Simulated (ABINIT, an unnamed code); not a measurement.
# KBr (Fm-3m): elastic constants by linear response, part 3 of 3

Aim: elastic and dielectric response of KBr (Fm-3m).

ABINIT 10.8.3; DFT LDA, scalar-relativistic, plane waves, PseudoDojo norm-conserving pseudopotentials.

So far, mean static dielectric tensor (ions relaxed, fixed cell): step 7 (zone-centre analysis) 4.85. The relaxed cell has a = 6.370 Å (conventional setting).

## (8) Sum rules set otherwise (asr 0)

Without the rule the raw error of the acoustic modes shows.

File anaddb.abi:

```
ddb_filepath "gamma_DDB"
output_file "anaddb.abo"
outdata_prefix "anaddb"
asr 0
chneut 0
enunit 2
eivec 1
nph1l 1
qph1l 0.0 0.0 0.0 1.0
dieflag 3
nph2l 3
qph2l 
    1.0 0.0 0.0 0.0
    0.0 0.0 1.0 0.0
    1.0 1.0 1.0 0.0
elaflag 3
instrflag 1
```

File mrgddb.in:

```
gamma_DDB
merged
2
dfpt_gammao_DS2_DDB
gso_DDB
```

Started as:

```console
> mrgddb < mrgddb.in > mrgddb.log
> OMP_NUM_THREADS=1 anaddb anaddb.abi > anaddb.log
```

anaddb.abo, the main output file:

```text
[banners, grids, parts of the stress and lines that vanish by symmetry left out]
-outvars_anaddb: echo values of input variables ----------------------

 Flags :
[...]
Dielectric Tensor and Effective Charges
[...]
Effective charge tensors after
[...]
Phonon wavevector (reduced coordinates) :  0.00000  0.00000  0.00000
 Phonon energies in Hartree :
[...]
Phonon energies in meV     :
-  4.303905E-02  4.303907E-02  4.303912E-02  1.611634E+01  1.611634E+01
-  1.611634E+01
 Phonon frequencies in cm-1    :
-  3.471334E-01  3.471335E-01  3.471339E-01  1.299870E+02  1.299870E+02
-  1.299870E+02
 Phonon frequencies in Thz     :
-  1.040680E-02  1.040680E-02  1.040681E-02  3.896913E+00  3.896913E+00
-  3.896913E+00
 Phonon energies in Kelvin  :
-  4.994475E-01  4.994477E-01  4.994482E-01  1.870223E+02  1.870223E+02
-  1.870223E+02
[...]
-  1  0.00000000E+00  0.00000000E+00 -2.14702817E-03
-     0.00000000E+00  0.00000000E+00  0.00000000E+00
-  2  0.00000000E+00  0.00000000E+00 -2.14706151E-03
-     0.00000000E+00  0.00000000E+00  0.00000000E+00
[...]
-  1  0.00000000E+00  2.14702817E-03  0.00000000E+00
-     0.00000000E+00  0.00000000E+00  0.00000000E+00
-  2  0.00000000E+00  2.14706151E-03  0.00000000E+00
-     0.00000000E+00  0.00000000E+00  0.00000000E+00
[...]
-  1  2.14702818E-03  0.00000000E+00  0.00000000E+00
-     0.00000000E+00  0.00000000E+00  0.00000000E+00
-  2  2.14706151E-03  0.00000000E+00  0.00000000E+00
-     0.00000000E+00  0.00000000E+00  0.00000000E+00
[...]
-  1  0.00000000E+00  1.22632045E-07 -3.06937400E-03
-     0.00000000E+00  0.00000000E+00  0.00000000E+00
-  2  0.00000000E+00  0.00000000E+00  1.50187027E-03
-     0.00000000E+00  0.00000000E+00  0.00000000E+00
[...]
-  1  0.00000000E+00  3.06937400E-03  1.22632165E-07
-     0.00000000E+00  0.00000000E+00  0.00000000E+00
-  2  0.00000000E+00 -1.50187027E-03  0.00000000E+00
-     0.00000000E+00  0.00000000E+00  0.00000000E+00
[...]
-  1  3.06937400E-03  0.00000000E+00  0.00000000E+00
-     0.00000000E+00  0.00000000E+00  0.00000000E+00
-  2 -1.50187027E-03  0.00000000E+00  0.00000000E+00
-     0.00000000E+00  0.00000000E+00  0.00000000E+00
[...]
-     1         -0.000000    -0.000000     0.001784     0.001784
-     2         -0.000000    -0.001784    -0.000000     0.001784
-     3         -0.001784     0.000000    -0.000000     0.001784
-     4          0.000003     0.000059    -1.475001     1.475001
-     5          0.000030     1.475001     0.000059     1.475001
-     6          1.475001    -0.000030     0.000003     1.475001
[...]
-   1     Real    0.0000E+00  0.0000E+00  2.9351E-11  0.0000E+00  0.0000E+00  0.0000E+00  2.9351E-11
[...]
-   2     Real    0.0000E+00  2.9351E-11  0.0000E+00  0.0000E+00  0.0000E+00  0.0000E+00  2.9351E-11
[...]
-   3     Real    2.9351E-11  0.0000E+00  0.0000E+00  0.0000E+00  0.0000E+00  0.0000E+00  2.9351E-11
[...]
-   4     Real    0.0000E+00  4.0552E-14  2.5404E-05  0.0000E+00 -4.8525E-11 -1.0150E-09  2.5404E-05
[...]
-   5     Real    1.0698E-14  2.5404E-05  4.0552E-14  5.2132E-10  2.0829E-14  1.0150E-09  2.5404E-05
[...]
-   6     Real    2.5404E-05  1.0698E-14  0.0000E+00 -5.2132E-10  4.8504E-11  0.0000E+00  2.5404E-05
[...]
Phonon at Gamma, with non-analyticity in the
[...]
Phonon energies in Hartree :
[...]
Phonon energies in meV     :
-  4.303905E-02  4.303907E-02  4.451305E-02  1.611634E+01  1.611634E+01
-  2.134712E+01
 Phonon frequencies in cm-1    :
-  3.471334E-01  3.471335E-01  3.590220E-01  1.299870E+02  1.299870E+02
-  1.721761E+02
 Phonon frequencies in Thz     :
-  1.040680E-02  1.040680E-02  1.076321E-02  3.896913E+00  3.896913E+00
-  5.161710E+00
 Phonon energies in Kelvin  :
-  4.994475E-01  4.994477E-01  5.165525E-01  1.870223E+02  1.870223E+02
-  2.477230E+02
[...]
-  1  0.00000000E+00  0.00000000E+00 -2.14702817E-03
-     0.00000000E+00  0.00000000E+00  0.00000000E+00
-  2  0.00000000E+00  0.00000000E+00 -2.14706151E-03
-     0.00000000E+00  0.00000000E+00  0.00000000E+00
[...]
Phonon at Gamma, with non-analyticity in the
[...]
Phonon energies in Hartree :
[...]
Phonon energies in meV     :
-  4.303907E-02  4.303912E-02  4.451299E-02  1.611634E+01  1.611634E+01
-  2.134712E+01
 Phonon frequencies in cm-1    :
-  3.471335E-01  3.471339E-01  3.590215E-01  1.299870E+02  1.299870E+02
-  1.721761E+02
 Phonon frequencies in Thz     :
-  1.040680E-02  1.040681E-02  1.076319E-02  3.896913E+00  3.896913E+00
-  5.161710E+00
 Phonon energies in Kelvin  :
-  4.994477E-01  4.994482E-01  5.165518E-01  1.870223E+02  1.870223E+02
-  2.477230E+02
[...]
Phonon at Gamma, with non-analyticity in the
[...]
Phonon energies in Hartree :
[...]
Phonon energies in meV     :
-  4.303906E-02  4.303910E-02  4.451301E-02  1.611634E+01  1.611634E+01
-  2.134712E+01
 Phonon frequencies in cm-1    :
-  3.471334E-01  3.471337E-01  3.590217E-01  1.299870E+02  1.299870E+02
-  1.721761E+02
 Phonon frequencies in Thz     :
-  1.040680E-02  1.040681E-02  1.076320E-02  3.896913E+00  3.896913E+00
-  5.161710E+00
 Phonon energies in Kelvin  :
-  4.994476E-01  4.994480E-01  5.165521E-01  1.870223E+02  1.870223E+02
-  2.477230E+02
[...]
-  1  1.74014363E-03 -1.05377686E-03 -6.86428787E-04
-     0.00000000E+00  0.00000000E+00  0.00000000E+00
-  2  1.74017067E-03 -1.05379320E-03 -6.86439425E-04
-     0.00000000E+00  0.00000000E+00  0.00000000E+00
[...]
-  1  1.24043663E-03  1.24039761E-03  1.24038460E-03
-     0.00000000E+00  0.00000000E+00  0.00000000E+00
-  2  1.23923596E-03  1.23919694E-03  1.23918393E-03
-     0.00000000E+00  0.00000000E+00  0.00000000E+00
[...]
-  1  3.38985116E-04  1.98093651E-03 -2.31992163E-03
-     0.00000000E+00  0.00000000E+00  0.00000000E+00
-  2 -1.65868242E-04 -9.69288741E-04  1.13515698E-03
-     0.00000000E+00  0.00000000E+00  0.00000000E+00
[...]
-  1  2.48310161E-03 -1.53512053E-03 -9.47981081E-04
-     0.00000000E+00  0.00000000E+00  0.00000000E+00
-  2 -1.21500230E-03  7.51147263E-04  4.63855041E-04
-     0.00000000E+00  0.00000000E+00  0.00000000E+00
[...]
Direction                     Dielectric constant
[...]
Elastic Tensor (clamped ion) (unit:10^2GP):
[...]
Elastic Tensor (relaxed ion) (unit:10^2GP):
[...]
-0.0000000  -0.0000000  -0.0000000   0.0000000  19.7222820  -0.0000000
   0.0000000   0.0000000   0.0000000  -0.0000000  -0.0000000  19.7222816
-
```

This step gave:

* mean static dielectric constant: 4.852

Zone-centre frequencies as printed; negative means imaginary. Modes:

```csv
mode,frequency (cm⁻¹)
1,0.35
2,0.35
3,0.35
4,130
5,130
6,130
```

## (9) Finite strains in the unnamed code

Finite strains of the cell give the same constants by another road.

This step: DFT LDA, scalar-relativistic, plane waves, PseudoDojo norm-conserving pseudopotentials (unnamed code).

File input.yaml:

```yaml
crystal:
  lattice:
    - [-3.1852039251, 0.0, 3.1852039251]
    - [0.0, 3.1852039251, 3.1852039251]
    - [-3.1852039251, 3.1852039251, 0.0]
  atoms:
    - { symbol: K, position: [0.0, 0.0, 0.0] }
    - { symbol: Br, position: [0.5, 0.5, 0.5] }
kpoints:
  mp_grid: { grid: [6, 6, 6] }
hamiltonian:
  xc: lda
  pseudopotentials: { kind: nc, accuracy: standard }
scf:
  occupations: { method: fixed }
output:
  forces: true
  stress: true
  eigenvalues: true
basis:
  ecutwfc: 1088.455
elastic:
  mode: relaxed_ion
```

Started as:

```console
> dft run input.yaml --threads 4 --pin off --max-ram 8192MiB --backend cpu --events-out ev --progress --plain --runs-dir out
```

Log:

```text
Engine: dft, x86_64-unknown-linux-gnu
Pseudopotentials: kind: nc
Pseudopotential: K, nc, valence charge 9, recommended cutoff 979.609905 eV (normal), K.nc.paw (PseudoDojo's, or run here from an input of PseudoDojo's; its table is named by hamiltonian.pseudopotentials.accuracy)
Pseudopotential: Br, nc, valence charge 7, recommended cutoff 598.650497 eV (normal), Br.nc.paw (PseudoDojo's, or run here from an input of PseudoDojo's; its table is named by hamiltonian.pseudopotentials.accuracy)
Functional definition: SPW92
  exchange = slater_x
  correlation = pw_c
Crystal: 2 atoms, lattice volume = 64.631 Å³
Basis set: ecut = 1088.455 eV, 5209 PW (Γ)
Bands: 12, of which v1, the nominal top of the filled ones, is band 8 counted from 1 (7 counted from 0)
Symmetry: 48 space group operations
Space group: Fm-3m (ITA 225), of the structure as read, at distance tolerance 4.0e-5 Å
k-points: 16 of 216
Non-local potential: K, projectors of the file, l = 0: 2, l = 1: 2, l = 2: 2
Non-local potential: Br, projectors of the file, l = 0: 2, l = 1: 2, l = 2: 2
Initial density: superposition of atomic densities (chi_scale 0.1, normalization cell, long waves kept (reshape's long-wave potential 0.00 eV rms))
Initial wavefunctions: pseudopotential atomic-orbital guess
Functional: x = slater, c = lda
SCF iter   1: F=—  HF=-1247.905924 eV  |F-HF|=—  |Δ(HF+E_count)|=         —  Δρ=3.86e-2  dr2=1.57e0  ethr=3.10e-3  ⟨swp⟩=6.5  Hψ=1264  notcnv=0  defer=30
preconditioner: auto → none  [insulator: Δε(μ)=3.459 eV  Ē_g=14.762 eV  n_scr=14 (ndim 8)  ℏωp=17.3 eV  f_vac=0.000  ε∞_Penn≈2.4]
SCF iter   2: F=—  HF=-1247.208555 eV  |F-HF|=—  |Δ(HF+E_count)|=   6.97e-1  Δρ=8.54e-3  dr2=6.86e-2  ethr=3.10e-3  ⟨swp⟩=4.0  Hψ=594  notcnv=0  defer=29
SCF iter   3: F=—  HF=-1247.189439 eV  |F-HF|=—  |Δ(HF+E_count)|=   1.91e-2  Δρ=3.78e-3  dr2=8.67e-3  ethr=4.29e-4  ⟨swp⟩=3.5  Hψ=326  notcnv=0  defer=32
SCF iter   4: F=—  HF=-1247.188117 eV  |F-HF|=—  |Δ(HF+E_count)|=   1.32e-3  Δρ=9.66e-4  dr2=9.27e-4  ethr=5.42e-5  ⟨swp⟩=3.0  Hψ=248  notcnv=0  defer=30
SCF iter   5: F=—  HF=-1247.188019 eV  |F-HF|=—  |Δ(HF+E_count)|=   9.84e-5  Δρ=1.10e-4  dr2=1.03e-5  ethr=5.79e-6  ⟨swp⟩=3.9  Hψ=359  notcnv=0  defer=30
SCF iter   6: F=—  HF=-1247.188013 eV  |F-HF|=—  |Δ(HF+E_count)|=   6.09e-6  Δρ=1.56e-5  dr2=1.95e-7  ethr=6.46e-8  ⟨swp⟩=2.5  Hψ=300  notcnv=0  defer=30
SCF iter   7: F=—  HF=-1247.187972 eV  |F-HF|=—  |Δ(HF+E_count)|=   4.13e-5  Δρ=1.57e-6  dr2=6.97e-10  ethr=1.22e-9  ⟨swp⟩=2.4  Hψ=325  notcnv=0  defer=28
SCF iter   8: F=—  HF=-1247.187972 eV  |F-HF|=—  |Δ(HF+E_count)|=  9.48e-10  Δρ=2.34e-7  dr2=2.38e-11  ethr=4.36e-12  ⟨swp⟩=3.2  Hψ=388  notcnv=0  defer=28
SCF iter   9: F=—  HF=-1247.187972 eV  |F-HF|=—  |Δ(HF+E_count)|=  8.19e-12  Δρ=1.73e-8  dr2=2.74e-13  ethr=1.49e-13 (applied; sched 1.00e-12)  ⟨swp⟩=2.1  Hψ=289  notcnv=0  defer=28
SCF iter  10: F=-1247.187972 eV  HF=-1247.187972 eV  |F-HF|=0.00e0  |Δ(HF+E_count)|=  4.55e-13  Δρ=1.72e-9  dr2=5.52e-16  ethr=1.00e-12  ⟨swp⟩=10.8  Hψ=1516  notcnv=0
SCF 1 converged in 10 iterations: F = -1247.187972 eV  dr2 = 5.52e-16
Crystal: 2 atoms, lattice volume = 64.373 Å³
Basis set: ecut = 1088.455 eV, 5201 PW (Γ)
Symmetry: 16 space group operations
k-points: 30 of 216
Initial density: handed on by an earlier stage of this run
Initial wavefunctions: those handed on with the density
[...]
preconditioner: auto → none  [insulator: Δε(μ)=4.332 eV  Ē_g=14.699 eV  n_scr=14 (ndim 8)  ℏωp=17.3 eV  f_vac=0.028  ε∞_Penn≈2.4]
[...]
SCF 2 converged in 7 iterations: F = -1247.187810 eV  dr2 = 5.62e-14
Crystal: 2 atoms, lattice volume = 64.890 Å³
[...]
preconditioner: auto → none  [insulator: Δε(μ)=4.311 eV  Ē_g=14.681 eV  n_scr=14 (ndim 8)  ℏωp=17.2 eV  f_vac=0.029  ε∞_Penn≈2.4]
[...]
SCF 3 converged in 5 iterations: F = -1247.187808 eV  dr2 = 1.59e-14
Crystal: 2 atoms, lattice volume = 64.760 Å³
[...]
preconditioner: auto → none  [insulator: Δε(μ)=4.317 eV  Ē_g=14.688 eV  n_scr=14 (ndim 8)  ℏωp=17.3 eV  f_vac=0.029  ε∞_Penn≈2.4]
[...]
SCF 4 converged in 2 iterations: F = -1247.187929 eV  dr2 = 2.38e-14
Crystal: 2 atoms, lattice volume = 64.502 Å³
[...]
preconditioner: auto → none  [insulator: Δε(μ)=4.329 eV  Ē_g=14.695 eV  n_scr=14 (ndim 8)  ℏωp=17.3 eV  f_vac=0.028  ε∞_Penn≈2.4]
[...]
SCF 5 converged in 2 iterations: F = -1247.187933 eV  dr2 = 3.05e-14
Symmetry: 8 space group operations
k-points: 46 of 216
[...]
preconditioner: auto → none  [insulator: Δε(μ)=4.319 eV  Ē_g=14.690 eV  n_scr=14 (ndim 8)  ℏωp=17.3 eV  f_vac=0.028  ε∞_Penn≈2.4]
[...]
SCF iter   7: F=-1247.187955 eV  HF=-1247.187955 eV  |F-HF|=2.27e-13  |Δ(HF+E_count)|=  2.27e-13  Δρ=7.58e-9  dr2=1.74e-14  ethr=1.00e-12  ⟨swp⟩=6.7  Hψ=2405  notcnv=0
SCF 6 converged in 7 iterations: F = -1247.187955 eV  dr2 = 1.74e-14
iter 1 solved again at ethr=1.00e-12 eV; its pass at ethr=3.10e-3 eV (dr2=1.02e-10 eV) is discarded
SCF iter   1: F=—  HF=-1247.187955 eV  |F-HF|=—  |Δ(HF+E_count)|=         —  Δρ=6.19e-7  dr2=8.91e-11  ethr=1.00e-12  ⟨swp⟩=4.3  Hψ=3917  notcnv=0  defer=63
preconditioner: auto → none  [insulator: Δε(μ)=4.319 eV  Ē_g=14.690 eV  n_scr=14 (ndim 8)  ℏωp=17.3 eV  f_vac=0.029  ε∞_Penn≈2.4]
SCF iter   2: F=—  HF=-1247.187955 eV  |F-HF|=—  |Δ(HF+E_count)|=  1.30e-10  Δρ=3.00e-7  dr2=1.63e-11  ethr=5.57e-13 (applied; sched 1.00e-12)  ⟨swp⟩=2.0  Hψ=907  notcnv=0  defer=63
SCF iter   3: F=—  HF=-1247.187955 eV  |F-HF|=—  |Δ(HF+E_count)|=  4.71e-11  Δρ=4.88e-8  dr2=6.73e-13  ethr=1.02e-13 (applied; sched 1.00e-12)  ⟨swp⟩=1.0  Hψ=552  notcnv=0  defer=63
SCF iter   4: F=-1247.187955 eV  HF=-1247.187955 eV  |F-HF|=2.27e-13  |Δ(HF+E_count)|=  1.14e-12  Δρ=6.73e-9  dr2=1.04e-14  ethr=1.00e-12  ⟨swp⟩=6.0  Hψ=2305  notcnv=0
SCF 7 converged in 4 iterations: F = -1247.187955 eV  dr2 = 1.04e-14
SCF iter   1: F=—  HF=-1247.187967 eV  |F-HF|=—  |Δ(HF+E_count)|=         —  Δρ=7.41e-8  dr2=1.14e-13  ethr=1.00e-12  ⟨swp⟩=7.7  Hψ=3718  notcnv=0  defer=67
preconditioner: auto → none  [insulator: Δε(μ)=4.322 eV  Ē_g=14.692 eV  n_scr=14 (ndim 8)  ℏωp=17.3 eV  f_vac=0.028  ε∞_Penn≈2.4]
SCF iter   2: F=-1247.187967 eV  HF=-1247.187967 eV  |F-HF|=6.82e-13  |Δ(HF+E_count)|=  1.82e-12  Δρ=3.72e-8  dr2=2.88e-14  ethr=1.00e-12  ⟨swp⟩=4.2  Hψ=3224  notcnv=0
SCF 8 converged in 2 iterations: F = -1247.187967 eV  dr2 = 2.88e-14
SCF iter   1: F=—  HF=-1247.187967 eV  |F-HF|=—  |Δ(HF+E_count)|=         —  Δρ=7.40e-8  dr2=1.16e-13  ethr=1.00e-12  ⟨swp⟩=7.6  Hψ=4072  notcnv=0  defer=75
preconditioner: auto → none  [insulator: Δε(μ)=4.322 eV  Ē_g=14.691 eV  n_scr=14 (ndim 8)  ℏωp=17.3 eV  f_vac=0.028  ε∞_Penn≈2.4]
SCF iter   2: F=-1247.187967 eV  HF=-1247.187967 eV  |F-HF|=9.09e-13  |Δ(HF+E_count)|=  6.82e-13  Δρ=3.71e-8  dr2=2.88e-14  ethr=1.00e-12  ⟨swp⟩=4.3  Hψ=3206  notcnv=0
SCF 9 converged in 2 iterations: F = -1247.187967 eV  dr2 = 2.88e-14
SCF converged after 10 iterations
Free energy (F): -1247.187972 eV
Harris-Foulkes:  -1247.187972 eV  (|F-HF|=0.00e0)
Internal energy: -1247.187972 eV  (E = F + TS)
E sigma→0 (E₀):  -1247.187972 eV
Fermi energy:    1.612057 eV
--- Per-component energies (eV) ---
  E_band       = -123.163199
  E_kinetic    = 400.248719
  E_local      = -932.331674  (includes V_loc(G=0)·N_el)
  E_nonlocal   = 179.541468
  E_hartree    = 245.398692
  E_xc         = -311.227507
  E_vxc        = -261.419095  (∫ρ·V_xc dr)
  E_ewald      = -828.817669
  E_smearing   = -0.000000  (= −TS)
  E_closure    = 0.000000  (closes the sum)
  Σ components = -1247.187972   (vs F -1247.187972, Δ=0.00e0)
--- Forces (eV/Å), atoms counted from 1 ---
  atom   1  K      0.00000000     0.00000000     0.00000000
  atom   2  Br    -0.00000000    -0.00000000     0.00000000
  max |Σ_I F_I| component: 1.75e-29 eV/Å
--- Stress (GPa, compression-positive) ---
       -0.002543      -0.000000       0.000000
        0.000000      -0.002543       0.000000
       -0.000000      -0.000000      -0.002543
  P = ⅓ Tr σ = -0.0025 GPa (-0.025 kbar)
--- Band table (eV; the first three rows and the last of 16) ---
  k-point 0: bands = [... 4 lower, -9.3297, 1.6121, 1.6121, 1.6121, 5.9361, 8.9664, 8.9664, 8.9664]
  k-point 1: bands = [... 4 lower, -9.2521, 1.1391, 1.4894, 1.4894, 6.6860, 8.8338, 9.3292, 9.3292]
  k-point 2: bands = [... 4 lower, -9.1074, 0.4257, 1.2636, 1.2636, 7.7615, 9.2989, 10.3001, 10.3001]
  k-point 15: bands = [... 4 lower, -9.2605, 0.7671, 1.0057, 1.0727, 7.8896, 9.6587, 9.8735, 11.0051]
--- Elastic constants: 2 strain directions × 4 members + reference (group order 48) ---
  dense FFT box of the reference and of every strained cell: 50×50×50
  strains applied: 11, 23; error gains: componentwise 1.00 (the most a stress slope's error grows in a printed constant), spectral 1.73 (1 for all six strains in a standard setting)
  C = ∂σ_k/∂η_j (tension-positive GPa; Voigt order 11 22 33 23 13 12):
        50.296      5.270      5.270     -0.000      0.000     -0.000
         5.270     50.296      5.270      0.000      0.000     -0.000
         5.270      5.270     50.296     -0.000      0.000     -0.000
        -0.000      0.000     -0.000      5.069     -0.000     -0.000
         0.000      0.000     -0.000      0.000      5.069     -0.000
        -0.000      0.000     -0.000      0.000     -0.000      5.069
  reference stress σ⁰ (GPa):      0.003      0.003      0.003      0.000      0.000     -0.000
  C* (energy form; C + prestress term) asymmetry max|C*_kj − C*_jk| = 8.882e-16 GPa — a small one proves nothing (zero by symmetry where the batch's group is 432, −43m or m−3m); a large one is finite-difference/SCF noise where every solve meets its electron count
  moduli (Voigt/Reuss/Hill, GPa): K = 20.28/20.28/20.28   G = 12.05/7.35/9.70   E = 25.09   ν = 0.294
  mechanically stable: yes (min eigenvalue of sym C = 5.07 GPa)
  strain η (Voigt 11):  stress-route row diagonal C_11 = 50.30 GPa, energy-path curvature d²(F+E_count+ΔE)/dδ²/Ω₀ = 50.29 GPa
    cells at ±δ against ±2δ: C11 50.30 and 50.32 GPa, apart by 0.03 % of the column's largest entry
         δ    σ_11 (GPa)             F (eV)   n_scf  n_hpsi   n_pw
    -4.000e-3      -0.2044       -1247.1878103       7    7801   5266   relax 0 steps, max|allowed force component| 1.97e-31 eV/Å
    -2.000e-3      -0.0995       -1247.1879326       2    5506   5274   relax 0 steps, max|allowed force component| 2.00e-30 eV/Å
     2.000e-3       0.1017       -1247.1879292       2    4839   5322   relax 0 steps, max|allowed force component| 1.42e-29 eV/Å
     4.000e-3       0.1981       -1247.1878080       5    6152   5330   relax 0 steps, max|allowed force component| 2.76e-30 eV/Å
  strain η (Voigt 23):  stress-route row diagonal C_44 = 5.07 GPa, energy-path curvature d²(F+E_count+ΔE)/dδ²/Ω₀ = 5.07 GPa
    cells at ±δ against ±2δ: C44 5.07 and 5.07 GPa, apart by 0.02 % of the column's largest entry
         δ    σ_23 (GPa)             F (eV)   n_scf  n_hpsi   n_pw
    -4.000e-3      -0.0203       -1247.1879551       7   11289   5294   relax 0 steps, max|allowed force component| 1.32e-29 eV/Å
    -2.000e-3      -0.0101       -1247.1879674       2    8164   5298   relax 0 steps, max|allowed force component| 2.02e-30 eV/Å
     2.000e-3       0.0101       -1247.1879674       2    7838   5298   relax 0 steps, max|allowed force component| 4.56e-30 eV/Å
     4.000e-3       0.0203       -1247.1879551       4    8571   5294   relax 0 steps, max|allowed force component| 6.31e-30 eV/Å
```

The job ended after 11 s (4 threads; peak memory 0.51 GiB).

This step gave:

```
pressure : -0.002543 GPa
```

The Voigt bulk modulus by finite strains is 20.28 GPa.

## (10) Side by side

The two runs side by side. Further quantities:

```csv
quantity,ABINIT,unnamed code
C11 (GPa),50.3,50.3
C12 (GPa),5.27,5.27
C13 (GPa),5.27,5.27
C22 (GPa),50.3,50.3
C23 (GPa),5.27,5.27
C33 (GPa),50.3,50.3
C44 (GPa),5.07,5.07
C55 (GPa),5.07,5.07
C66 (GPa),5.07,5.07
```

## (11) Summary of results

```yaml
space_group_after_relaxation: Fm-3m
volume_per_atom: 32.3 Å³
highest_optical_zone_centre_mode_no_lo_to_term: 130.0 cm⁻¹
highest_mode_moved_by_the_lo_to_term: 172.2 cm⁻¹
mean_high_frequency_dielectric_constant: 2.77
largest_born_charge_in_size_third_of_the_trace: 1.10 e
mean_static_dielectric_constant: 4.85
c11_c33_c44_c12_relaxed_ions: 50.3, 50.3, 5.07, 5.27 GPa
imaginary_optical_modes_at_the_zone_centre_no_q_mesh_in_this_session: none
```

KBr (Fm-3m) has a bulk modulus of 20.28 GPa (Voigt mean, relaxed ions). With an inversion centre the piezoelectric tensor vanishes by symmetry. At the LDA level the optical modes of KBr (Fm-3m) at the zone centre (no LO-TO term) lie at 130 cm⁻¹. Along the directions run, the highest mode that the macroscopic field moves lies at 172 cm⁻¹. Lattice motion raises the mean dielectric constant from 2.766 to 4.854. Clamped and relaxed constants agree within 0.5 GPa. Strain response and finite strains agree within 0.0 % of the largest constant. The Born charge of Br is -1.104 e against a formal charge of -1, somewhat above it. The Lyddane-Sachs-Teller relation holds: (ωLO/ωTO)² is 1.75 and ε₀/ε∞ is 1.76. These are harmonic frequencies at zero temperature: anharmonic shifts and linewidths and thermal expansion are left out. The relaxed cell is 10 % smaller in volume than the measured one, and all results belong to that cell.

[Host names and launcher messages were left out of these logs when they were recorded.]

[Logs are printed without paths, hosts, clocks, repeated set-up lines and the standing remarks that a program may print on its own settings, such as how far it seeks lower states.]

[Hosts, paths, dates, database ids (printed as entryN), source tags and the programs' standing remarks are cut or masked in the printed files.]
